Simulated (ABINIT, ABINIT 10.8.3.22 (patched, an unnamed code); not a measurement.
## InP (F-43m): G0W0 on several meshes in ABINIT

How does the mesh move the gap of InP (F-43m)?

Program: ABINIT 10.8.3.22 (patched build). Level of theory: PBE and many-body steps on it, plane waves. Results are calculated unless marked as measured.

The database entry behind the starting cell differs from later determinations by our own check (0.1 to 0.3 % short, probably kX units), so it need not match the best structure at ambient conditions.

**1. The structure**

The structure is cubic, space group F-43m (No. 216). The conventional cell has a = 5.861 Å, b = 5.861 Å, c = 5.861 Å, α = 90.00°, β = 90.00°, γ = 90.00°. Nearest to In lie 4 P at 2.54 Å. Nearest to P lie 4 In at 2.54 Å. Farther neighbours are not listed.

The cell and positions come from the Crystallography Open Database and are kept as given unless a step says otherwise.

**2. Empty states on the mesh, 4×4×4 mesh, 98 bands**

This step: ABINIT 10.8.3.22 (patched build); DFT, PBE, plane waves, norm-conserving pseudopotentials.

The sums over transitions need many empty states on a uniform mesh; this step solves for them.

run.abi reads:

```
acell 3*1.0 Angstrom
rprim 
  -0.000000000000 2.930500000000 2.930500000000
  2.930500000000 -0.000000000000 2.930500000000
  2.930500000000 2.930500000000 -0.000000000000
ntypat 2
znucl 49 15
natom 2
typat 1 2
xred 
  0.000000000000 0.000000000000 0.000000000000
  0.250000000000 0.250000000000 0.250000000000
pp_dirpath "pseudos"
pseudos "In.upf, P.upf"
ecut 31
ngkpt 4 4 4
nshiftk 1
shiftk 0 0 0
kptopt 1
chksymbreak 0
iscf -2
irdden 1
istwfk *1
nband 98
nbdbuf 8
tolwfr 1e-09
nstep 60
prtvol 0
indata_prefix "in"
outdata_prefix "out"
tmpdata_prefix "tmp"
```

Command:

```
> abinit run.abi > log
```

Numbers of over 12 decimals in the logs are rounded to 6 here.

The program printed:

```text
.Version 10.8.3.22 of ABINIT. v10.8.2 released Aug 2026.

 Symmetries : space group F-4 3 m (#216); Bravais cF (face-center cubic)
[... echo of the input left out ...]
== DATASET  1 ==================================================================
-   mpi_nproc: 1, omp_nthreads: -1 (-1 if OMP is not activated)

--- !DatasetInfo
iteration_state: {dtset: 1, }
dimensions: {natom: 2, nkpt: 8, mband: 98, nsppol: 1, nspinor: 1, nspden: 1, mpw: 2826, }
cutoff_energies: {ecut:  31.0, pawecutdg:  -1.0, }
[...]
2.73536    2.73536    2.74328    2.75533    2.75533    2.75533    2.81355    2.81355
   2.83581    2.83581    2.83581    2.98832    2.98898    2.98964    2.99969    3.00005
   3.00195    3.00427
 prteigrs : prtvol=0 or 1, do not print more k-points.

== END DATASET(S) ==============================================================
================================================================================

 -outvars: echo values of variables after computation  --------
            nband          98
             nkpt           8
          spgroup         216
 [... the other variables as echoed above ...]

 Calculation completed.
```

It took 60 s on 1 MPI rank of Arm Neoverse V1, shared host; peak memory 0.09 GiB.

This step gave:

| Property | Result |
| --- | --- |
| gap | 0.7094 eV |
| k of the valence top | 0, 0, 0 |
| k of the conduction bottom | 0, 0, 0 |
| least direct gap | 0.7094 eV |
| k points computed | 8 |
| lowest point of the top converged band, above the valence top | 68.9618 eV |

On this mesh the gap is 0.709 eV.

The density comes from a self-consistent run that is not shown.

**3. Screening, 4×4×4 mesh, 42 bands, screening to 114.3 eV**

The RPA dielectric matrix is built and inverted for each q.

This step: RPA screening on PBE, plane waves, norm-conserving pseudopotentials.

run.abi: that of step 2 with these lines changed.

```diff
@@ -20,10 +20,11 @@
 chksymbreak 0
-iscf -2
-irdden 1
 istwfk *1
-nband 98
-nbdbuf 8
-tolwfr 1e-09
-nstep 60
-prtvol 0
+occopt 1
+irdwfk 1
+optdriver 3
+nband 42
+ecuteps 4.2
+inclvkb 2
+awtr 1
+symchi 1
 indata_prefix "in"
```

Command:

```
> abinit run.abi > log
```

The program printed:

```text
.Version 10.8.3.22 of ABINIT. v10.8.2 released Aug 2026.

 Symmetries : space group F-4 3 m (#216); Bravais cF (face-center cubic)
[... echo of the input left out ...]
== DATASET  1 ==================================================================
-   mpi_nproc: 1, omp_nthreads: -1 (-1 if OMP is not activated)

--- !DatasetInfo
iteration_state: {dtset: 1, }
dimensions: {natom: 2, nkpt: 8, mband: 42, nsppol: 1, nspinor: 1, nspden: 1, mpw: 2826, }
cutoff_energies: {ecut:  31.0, pawecutdg:  -1.0, }
electrons: {nelect:   1.80000000E+01, charge:   0.00000000E+00, occopt:   1.00000000E+00, tsmear:   1.00000000E-02, }

 SCREENING: Calculation of the susceptibility and dielectric matrices

 Based on a program developped by R.W. Godby, V. Olevano, G. Onida, and L. Reining.
 Incorporated in ABINIT by V. Olevano, G.-M. Rignanese, and M. Torrent.
.Using double precision arithmetic ; gwpc =  8

[... cell and pseudopotentials left out ...]
--------------------------------------------------------------------------------

 ==== K-mesh for the wavefunctions ====
 Number of points in the irreducible wedge :     8
[... list of points left out ...]
 Together with 24 symmetry operations and time-reversal symmetry
 yields    64 points in the full Brillouin Zone.

 ==== Q-mesh for the screening function ====
 Number of points in the irreducible wedge :     8
[... list of points left out ...]
 Together with 24 symmetry operations and time-reversal symmetry
 yields    64 points in the full Brillouin Zone.

 setmesh: FFT mesh size selected  =    27x   27x   27
          total number of points  =        19683

 vcoul_init : cutoff-mode = AUXILIARY_FUNCTION
 q-points for optical limit:   1
     1)      0.000010    0.000020    0.000030

- screening: taking advantage of time-reversal symmetry
- Maximum band index for partially occupied states nbvw = 9
- Remaining bands to be divided among processors   nbcw = 33
- Number of bands treated by each node ~33

 Number of electrons calculated from density =   18.0000; Expected =   18.0000
 average of density, n =  0.052993
 r_s =    1.6516
 omega_plasma =   22.2058 [eV]

 calculating chi0 at frequencies [eV] :
  1    0.000000E+00    0.000000E+00
  2    0.000000E+00    2.220578E+01

--------------------------------------------------------------------------------
  q-point number  1        q = ( 0.000000, 0.000000, 0.000000) [r.l.u.]
--------------------------------------------------------------------------------
[... chi0 elements left out ...]
 For q-point:  0.000010 0.000020 0.000030
  dielectric constant =  42.9793
  dielectric constant without local fields =  45.5240

  Average fulfillment of the sum rule on Im[epsilon] for q-point    1 :     46.16  [%]
[... wings left out ...]
  q-point number  2        q = ( 0.250000, 0.000000, 0.000000) [r.l.u.]
--------------------------------------------------------------------------------
[... chi0 elements left out ...]
  Average fulfillment of the sum rule on Im[epsilon] for q-point    2 :     67.30  [%]

 [... 6 further q-points ...]
```

Elapsed: 19 s, on 1 MPI rank; peak memory 0.18 GiB.

This step gave:

```
ε∞ with local fields, on this mesh, along the program's q direction : 42.98
the same without local fields                                       : 45.52
plasma frequency                                                    : 22.21 eV
plane waves in the screening matrix                                 : 137
```

Local fields lower ε∞ by 6 %. On a Γ-centred mesh this coarse the value itself is usually too large, while a short band sum pulls it down.

**4. 4×4×4**

The self-energy is evaluated for the states that the input lists, and the levels follow from it, in one-shot runs by the linearised quasiparticle equation.

This step: G0W0 on PBE, plane waves, norm-conserving pseudopotentials.

run.abi: that of step 3 with these lines changed.

```diff
@@ -23,8 +23,15 @@
 irdwfk 1
-optdriver 3
+optdriver 4
 nband 42
+gwcalctyp 0
+ecutsigx 31
+symsigma 1
+nkptgw 1
+kptgw 
+  0.0000000000 0.0000000000 0.0000000000
+bdgw 
+  7 13
 ecuteps 4.2
-inclvkb 2
-awtr 1
-symchi 1
+irdscr 1
+ppmodel 1
 indata_prefix "in"
```

Command:

```
> abinit run.abi > log
```

The program printed:

```text
.Version 10.8.3.22 of ABINIT. v10.8.2 released Aug 2026.

 Symmetries : space group F-4 3 m (#216); Bravais cF (face-center cubic)
[... echo of the input left out ...]
== DATASET  1 ==================================================================
-   mpi_nproc: 1, omp_nthreads: -1 (-1 if OMP is not activated)

--- !DatasetInfo
iteration_state: {dtset: 1, }
dimensions: {natom: 2, nkpt: 8, mband: 42, nsppol: 1, nspinor: 1, nspden: 1, mpw: 2826, }
cutoff_energies: {ecut:  31.0, pawecutdg:  -1.0, }
electrons: {nelect:   1.80000000E+01, charge:   0.00000000E+00, occopt:   1.00000000E+00, tsmear:   1.00000000E-02, }

 SIGMA: Calculation of the GW corrections

 Based on a program developped by R.W. Godby, V. Olevano, G. Onida, and L. Reining.
 Incorporated in ABINIT by V. Olevano, G.-M. Rignanese, and M. Torrent.
.Using double precision arithmetic ; gwpc =  8

[... cell and pseudopotentials left out ...]
--------------------------------------------------------------------------------

 ==== K-mesh for the wavefunctions ====
 Number of points in the irreducible wedge :     8
[... list of points left out ...]
 Together with 24 symmetry operations and time-reversal symmetry
 yields    64 points in the full Brillouin Zone.

 ==== Q-mesh for screening function ====
 Number of points in the irreducible wedge :     8
[... list of points left out ...]
 Together with 24 symmetry operations and time-reversal symmetry
 yields    64 points in the full Brillouin Zone.

 vcoul_init : cutoff-mode = AUXILIARY_FUNCTION
 q-points for optical limit:   1
     1)      0.000010    0.000020    0.000030
 setmesh: FFT mesh size selected  =    40x   40x   40
          total number of points  =        64000

 Number of electrons calculated from density =   18.0000; Expected =   18.0000
 average of density, n =  0.052993
 r_s =    1.6516
 omega_plasma =   22.2058 [eV]

 === KS Band Gaps ===
  >>>> For spin  1
   Minimum direct gap =   0.7094 [eV], located at k-point      :   0.0000  0.0000  0.0000
   Fundamental gap    =   0.7094 [eV], Top of valence bands at :   0.0000  0.0000  0.0000
                                       Bottom of conduction at :   0.0000  0.0000  0.0000
 SIGMA fundamental parameters:
 PLASMON POLE MODEL  1
 number of plane-waves for SigmaX                 2741
 number of plane-waves for SigmaC and W            137
 number of plane-waves for wavefunctions          2741
 number of bands                                    42
 number of independent spin polarizations            1
 number of spinorial components                      1
 number of k-points in IBZ                           8
 number of q-points in IBZ                           8
 number of symmetry operations                      24
 number of k-points in BZ                           64
 number of q-points in BZ                           64
 number of frequencies for dSigma/dE                 9
 frequency step for dSigma/dE [eV]                0.25
 number of omega for Sigma on real axis              0
 max omega for Sigma on real axis  [eV]           0.00
 zcut for avoiding poles [eV]                     0.10

 EPSILON^-1 parameters (SCR file):
 dimension of the eps^-1 matrix on file            137
 dimension of the eps^-1 matrix used               137
 number of plane-waves for wavefunctions          2741
 number of bands                                    42
 number of q-points in IBZ                           8
 number of frequencies                               2
 number of real frequencies                          1
 number of imag frequencies                          1

 matrix elements of self-energy operator (all in [eV])

 Perturbative Calculation

--- !SelfEnergy_ee
iteration_state: {dtset: 1, }
kpoint     : [   0.000,    0.000,    0.000, ]
spin       : 1
KS_gap     :    0.709
QP_gap     :    1.021
Delta_QP_KS:    0.312
data: !SigmaeeData |
     Band     E0 <VxcDFT>   SigX SigC(E0)      Z dSigC/dE  Sig(E)    E-E0       E
        7   4.474 -12.528 -14.199   1.736   0.773  -0.293 -12.478   0.050   4.524
        8   4.474 -12.528 -14.199   1.736   0.773  -0.293 -12.478   0.050   4.524
        9   4.474 -12.528 -14.199   1.736   0.773  -0.293 -12.478   0.050   4.524
       10   5.183 -11.291  -7.493  -3.337   0.787  -0.271 -10.929   0.362   5.545
       11   8.562 -10.216  -6.368  -3.571   0.792  -0.263  -9.996   0.219   8.781
       12   8.562 -10.216  -6.368  -3.571   0.792  -0.263  -9.996   0.219   8.781
       13   8.562 -10.216  -6.368  -3.571   0.792  -0.263  -9.996   0.219   8.781

== END DATASET(S) ==============================================================
================================================================================

 -outvars: echo values of variables after computation  --------
           etotal      0.0000000000E+00
            nband          42
             nkpt           8
          spgroup         216
 [... the other variables as echoed above ...]

 Calculation completed.
```

Elapsed: 5.2 s, on 1 MPI rank; peak memory 0.19 GiB.

Numbers from this step:

```yaml
g0w0_gap_on_the_points_computed: 1.021 eV
starting_gap_on_the_mesh: 0.7094 eV
k_of_the_valence_top: 0, 0, 0
k_of_the_conduction_bottom: 0, 0, 0
z_at_the_valence_top: 0.773
z_at_the_conduction_bottom: 0.787
least_direct_g0w0_gap_on_the_computed_points: 1.021 eV
```

The gap on the mesh goes from 0.71 eV to 1.02 eV, a correction of +0.31 eV.

**5. Empty states on the mesh, 2×2×2 mesh, 46 bands**

This step: DFT, PBE, plane waves, norm-conserving pseudopotentials.

run.abi: that of step 4 with these lines changed.

```diff
@@ -15,3 +15,3 @@
 ecut 31
-ngkpt 4 4 4
+ngkpt 2 2 2
 nshiftk 1
@@ -20,18 +20,10 @@
 chksymbreak 0
+iscf -2
+irdden 1
 istwfk *1
-occopt 1
-irdwfk 1
-optdriver 4
-nband 42
-gwcalctyp 0
-ecutsigx 31
-symsigma 1
-nkptgw 1
-kptgw 
-  0.0000000000 0.0000000000 0.0000000000
-bdgw 
-  7 13
-ecuteps 4.2
-irdscr 1
-ppmodel 1
+nband 46
+nbdbuf 4
+tolwfr 1e-09
+nstep 60
+prtvol 0
 indata_prefix "in"
```

Command:

```
> abinit run.abi > log
```

The program printed:

```text
.Version 10.8.3.22 of ABINIT. v10.8.2 released Aug 2026.

 Symmetries : space group F-4 3 m (#216); Bravais cF (face-center cubic)
[... echo of the input left out ...]
== DATASET  1 ==================================================================
-   mpi_nproc: 1, omp_nthreads: -1 (-1 if OMP is not activated)

--- !DatasetInfo
iteration_state: {dtset: 1, }
dimensions: {natom: 2, nkpt: 3, mband: 46, nsppol: 1, nspinor: 1, nspden: 1, mpw: 2788, }
cutoff_energies: {ecut:  31.0, pawecutdg:  -1.0, }
[...]
1.05086    1.05086    1.07230    1.07230    1.07263    1.07263    1.07263    1.20216
   1.38624    1.40841    1.40841    1.44822    1.44822    1.44822    1.46961    1.54363
   1.54363    1.54363    1.57717    1.57718    1.57718    1.59858
 prteigrs : prtvol=0 or 1, do not print more k-points.

== END DATASET(S) ==============================================================
================================================================================

 -outvars: echo values of variables after computation  --------
            nband          46
             nkpt           3
          spgroup         216
 [... the other variables as echoed above ...]

 Calculation completed.
```

Run time: 13 s. Hardware: 1 MPI rank; peak memory 0.06 GiB.

Numbers from this step:

```yaml
gap: 0.7094 eV
k_of_the_valence_top: 0, 0, 0
k_of_the_conduction_bottom: 0, 0, 0
least_direct_gap: 0.7094 eV
k_points_computed: 3
lowest_point_of_the_top_converged_band_above_the_valence_top: 36.54 eV
```

On this mesh the gap is 0.709 eV.

**6. Screening, 2×2×2 mesh, 42 bands, screening to 114.3 eV**

This step: RPA screening on PBE, plane waves, norm-conserving pseudopotentials.

run.abi: that of step 5 with these lines changed.

```diff
@@ -20,10 +20,11 @@
 chksymbreak 0
-iscf -2
-irdden 1
 istwfk *1
-nband 46
-nbdbuf 4
-tolwfr 1e-09
-nstep 60
-prtvol 0
+occopt 1
+irdwfk 1
+optdriver 3
+nband 42
+ecuteps 4.2
+inclvkb 2
+awtr 1
+symchi 1
 indata_prefix "in"
```

Command:

```
> abinit run.abi > log
```

The program printed:

```text
.Version 10.8.3.22 of ABINIT. v10.8.2 released Aug 2026.

 Symmetries : space group F-4 3 m (#216); Bravais cF (face-center cubic)
[... echo of the input left out ...]
== DATASET  1 ==================================================================
-   mpi_nproc: 1, omp_nthreads: -1 (-1 if OMP is not activated)

--- !DatasetInfo
iteration_state: {dtset: 1, }
dimensions: {natom: 2, nkpt: 3, mband: 42, nsppol: 1, nspinor: 1, nspden: 1, mpw: 2788, }
cutoff_energies: {ecut:  31.0, pawecutdg:  -1.0, }
electrons: {nelect:   1.80000000E+01, charge:   0.00000000E+00, occopt:   1.00000000E+00, tsmear:   1.00000000E-02, }

 SCREENING: Calculation of the susceptibility and dielectric matrices

 Based on a program developped by R.W. Godby, V. Olevano, G. Onida, and L. Reining.
 Incorporated in ABINIT by V. Olevano, G.-M. Rignanese, and M. Torrent.
.Using double precision arithmetic ; gwpc =  8

[... cell and pseudopotentials left out ...]
--------------------------------------------------------------------------------

 ==== K-mesh for the wavefunctions ====
 Number of points in the irreducible wedge :     3
[... list of points left out ...]
 Together with 24 symmetry operations and time-reversal symmetry
 yields     8 points in the full Brillouin Zone.

 ==== Q-mesh for the screening function ====
 Number of points in the irreducible wedge :     3
[... list of points left out ...]
 Together with 24 symmetry operations and time-reversal symmetry
 yields     8 points in the full Brillouin Zone.

 setmesh: FFT mesh size selected  =    27x   27x   27
          total number of points  =        19683

 vcoul_init : cutoff-mode = AUXILIARY_FUNCTION
 q-points for optical limit:   1
     1)      0.000010    0.000020    0.000030

- screening: taking advantage of time-reversal symmetry
- Maximum band index for partially occupied states nbvw = 9
- Remaining bands to be divided among processors   nbcw = 33
- Number of bands treated by each node ~33

 Number of electrons calculated from density =   18.0000; Expected =   18.0000
 average of density, n =  0.052993
 r_s =    1.6516
 omega_plasma =   22.2058 [eV]

 calculating chi0 at frequencies [eV] :
  1    0.000000E+00    0.000000E+00
  2    0.000000E+00    2.220578E+01

--------------------------------------------------------------------------------
  q-point number  1        q = ( 0.000000, 0.000000, 0.000000) [r.l.u.]
--------------------------------------------------------------------------------
[... chi0 elements left out ...]
 For q-point:  0.000010 0.000020 0.000030
  dielectric constant = 207.3972
  dielectric constant without local fields = 266.4676

  Average fulfillment of the sum rule on Im[epsilon] for q-point    1 :     45.26  [%]
[... wings left out ...]
  q-point number  2        q = ( 0.500000, 0.000000, 0.000000) [r.l.u.]
--------------------------------------------------------------------------------
[... chi0 elements left out ...]
  Average fulfillment of the sum rule on Im[epsilon] for q-point    2 :     58.07  [%]

 [... 1 further q-points ...]
```

Run time: 3.8 s. Hardware: 1 MPI rank; peak memory 0.1 GiB.

Numbers from this step:

```yaml
eps_infinity_with_local_fields_on_this_mesh_along_the_program_s_q_direction: 207.4
the_same_without_local_fields: 266.5
plasma_frequency: 22.21 eV
plane_waves_in_the_screening_matrix: 137
```

(Part 1 of 2 ends here.)

[Paths, hosts, dates, memory and timing lines, banners, echoed tables and standing remarks are left out of the program output.]

[Logs are printed without paths, hosts, clocks, repeated set-up lines and the standing remarks that a program may print on its own settings, such as how far it seeks lower states.]

[Runs of the session that timed out or met a known fault of the program may be left out.]

[Hosts, paths, dates, database ids (printed as entryN), source tags and the programs' standing remarks are cut or masked in the printed files.]

[G0W0 gaps are taken among the corrected bands and points alone; a level outside them can change the order at an edge.]

[Where the unnamed code stands beside ABINIT at settings called matched, ABINIT's density can come from a denser mesh and the files from another edition; pairs whose starting gaps differed by over 0.03 eV were left out, so agreement reads better than it is.]
